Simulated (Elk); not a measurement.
# Cubic boron phosphide: how far a long-range exchange-correlation kernel raises the dielectric function

## Problem

Cubic boron phosphide, BP, has the zinc-blende structure. The random-phase approximation (RPA) gives its dielectric function, and hence its refractive index, without the attraction between an excited electron and the hole it leaves. A cheap way to imitate that attraction is an exchange-correlation kernel −α/q². Before using it for an optical constant, one needs to know how large a shift a given α makes, and whether it also produces an exciton line.

The RPA values below are computed on bands from the mBJ potential. The strength α is a choice, not a property of BP. "Edge" means the least direct gap; the fundamental gap of BP is indirect and lies well below it, so the real crystal absorbs weakly, with the help of phonons, before this edge is reached.

| quantity | symbol | value | unit | origin |
| --- | --- | --- | --- | --- |
| origin of the cell | cell | measured (diffraction) | – | structure |
| k-point mesh of the calculation | k | 12×12×12 | – | setting of the run |
| Lorentzian broadening of the spectrum | η | 0.1 | eV | setting of the run |
| least direct gap on the mesh, scissors shift included | E_g^dir | 4.215 | eV | computed [1] |
| scissors shift in both calculations | Δ | 0 | eV | chosen condition |
| static RPA dielectric constant with local fields | ε_RPA(0) | 7.276 | – | computed [2] |
| photon energy below the edge | E_b | 2.953 | eV | chosen condition |
| RPA ε₁ there | ε_RPA(E_b) | 8.862 | – | computed [2] |
| static constant without local fields (independent particles) | ε_IP(0) | 7.768 | – | computed [2] |
| strength of the kernel | α | 0.2 | – | chosen condition |

[1] Computed: Elk 11.2.3, DFT, mBJ, all-electron APW+lo, Dirac cores, scalar-relativistic bands, ground state.

[2] Computed: Elk 11.2.3, DFT, mBJ, all-electron APW+lo, Dirac cores, scalar-relativistic bands, linear-response TDDFT, optical limit.

(a) Let the kernel act only on the macroscopic component of the density. Express the new dielectric function through the RPA one.

(b) By how much does the static dielectric constant rise?

(c) What are ε₁ and the refractive index at the photon energy E_b?

(d) How large must the RPA ε₁ become for a bound exciton to appear, and does this α bind one?

## From the matrix equation to one number

In atomic units the response χ̄, a matrix in the reciprocal-lattice vectors G, obeys

χ̄ = χ₀ + χ₀(v̄ + f_xc)χ̄

Here χ₀ is the response of independent particles and v̄ is the Coulomb interaction without its long-range term, v₀ = 4π/q². The macroscopic dielectric function follows from the head, the element with G = G′ = 0:

ε = 1 − v₀χ̄₀₀

Multiplying the first equation by χ₀⁻¹ from the left and χ̄⁻¹ from the right gives

χ̄⁻¹ = χ₀⁻¹ − v̄ − f_xc

The RPA is the same equation with f_xc = 0, so

χ̄⁻¹ = χ̄_RPA⁻¹ − f_xc

or, multiplied by χ̄_RPA from the left and χ̄ from the right,

χ̄ = χ̄_RPA + χ̄_RPA f_xc χ̄

The one approximation to the kernel enters here: f_xc has only the head element, −α/q². The matrix product then collapses to a single term:

χ̄₀₀ = χ̄_RPA,₀₀ − χ̄_RPA,₀₀ (α/q²) χ̄₀₀

χ̄₀₀ = χ̄_RPA,₀₀ / [1 + (α/q²) χ̄_RPA,₀₀]

With x = ε_RPA − 1, the RPA head is χ̄_RPA,₀₀ = −xq²/4π. The factors q² cancel, which is why a kernel must diverge as 1/q² to act at long wavelength:

ε = 1 + x/(1 − αx/4π)

The rise over the RPA is therefore

ε − ε_RPA = x · (αx/4π)/(1 − αx/4π)

For small α it is linear in α and quadratic in x. At very high photon energy x falls as 1/E² and the correction as 1/E⁴, so the kernel adds no total absorption strength. It moves strength to lower energy, where it counts for more in the static constant.

## The static constant

The RPA susceptibility is

x = 7.276 − 1 = 6.276

The kernel enters through

αx/4π = 0.2 × 6.276/(4π) = 0.09989

and the dielectric constant becomes

ε(0) = 1 + 6.276/(1 − 0.09989) = 7.972

δε = 7.972 − 7.276 = 0.696

This is a rise of about a tenth. Taking α a tenth larger would increase the rise itself by about eleven per cent.

## Closer to the edge

At E_b = 2.953 eV, seven tenths of the way to the direct edge, ε_RPA is treated as real. The imaginary tail left by the broadening changes ε₁ only in second order.

x = 8.862 − 1 = 7.862

αx/4π = 0.2 × 7.862/(4π) = 0.1251

ε(E_b) = 1 + 7.862/(1 − 0.1251) = 9.986

n(E_b) = √9.986 = 3.160

The rise is now 9.986 − 8.862 = 1.124, about an eighth of the RPA value. It exceeds the static rise because x has grown and enters more than quadratically. The refractive index goes up by about six per cent.

## The condition for a bound exciton

A bound exciton is a pole of ε below the edge, where αx/4π = 1. The RPA function must then reach

ε_c = 1 + 4π/0.2 = 63.8

At E_b it is 8.862. Since ε_RPA rises with energy throughout the region below the edge, there is no pole at E_b or beneath it. Nearer the edge, x would still have to grow eightfold.

The shape of a three-dimensional edge argues against such growth. The number of transitions starts as √u, with u the energy above the edge. At a distance δ below the edge, the transitions up to u = U contribute to ε₁ in proportion to

∫₀ᵁ √u/(u + δ) du = 2√U − 2√δ arctan√(U/δ)

As δ → 0 this tends to the finite value 2√U. The RPA function ends in a cusp, not a divergence, and a small α such as this one binds nothing.

## Against the full matrix solution

The reference is a calculation with the same bands and settings, but with the kernel on all reciprocal-lattice vectors.

| quantity | estimate | reference | unit | estimate less reference |
| --- | --- | --- | --- | --- |
| static constant, against the full matrix solution with the kernel on all reciprocal-lattice vectors | 7.972 | 7.980 (a) | – | −0.0080 (−0.1 %) |
| rise over the RPA | 0.696 | 0.704 (a) | – | −0.0080 (−1.1 %) |
| ε₁ below the edge | 9.986 | 9.995 (a) | – | −0.0090 (−0.1 %) |

(a) Full calculation, as in [2].

The agreement in ε is close partly because the RPA value, which makes up most of the answer, is an input. The rise is the sharper test, and it comes out about one per cent too small. This tests the reduction to the head, not whether α = 0.2 suits BP.

The sign and size of the miss can be argued from the local fields. On the finite vectors the full kernel changes the Coulomb interaction from 4π/G² to (4π − α)/G², a weakening of about 1.6 %. Local fields lower the static constant by 7.768 − 7.276 = 0.492, so weakening them gives back at most about 0.008. The kernel on the head amplifies a small change in x by 1/(1 − αx/4π)², roughly 1.2, which makes the limit about 0.01. The actual miss of 0.0080 lies just under it, in the expected direction.

## The next calculation

The next step is the Bethe–Salpeter equation, in which a computed, screened electron–hole attraction replaces the chosen α. Relative to the RPA on the same bands it also raises ε₁ below the edge. It would further add absorption lines just under the direct edge, as a series of bound excitons. A single static α cannot do this: ε_RPA rises steadily there and can meet the pole condition only once.

Measured cost of this study's runs, whether or not they are used above (Elk, mBJ, LAPW, BP, 2 atoms, k-mesh 12×12×12), all on 4 threads of Arm Neoverse V1, shared host:

| run | local-field cutoff | runs | wall time |
| --- | --- | --- | --- |
| SCF | – | 1 | 37 s |
| – | 2.2 1/bohr | 2 | 77 s each |

[Starting structures of one or more of these runs were taken from the Crystallography Open Database.]
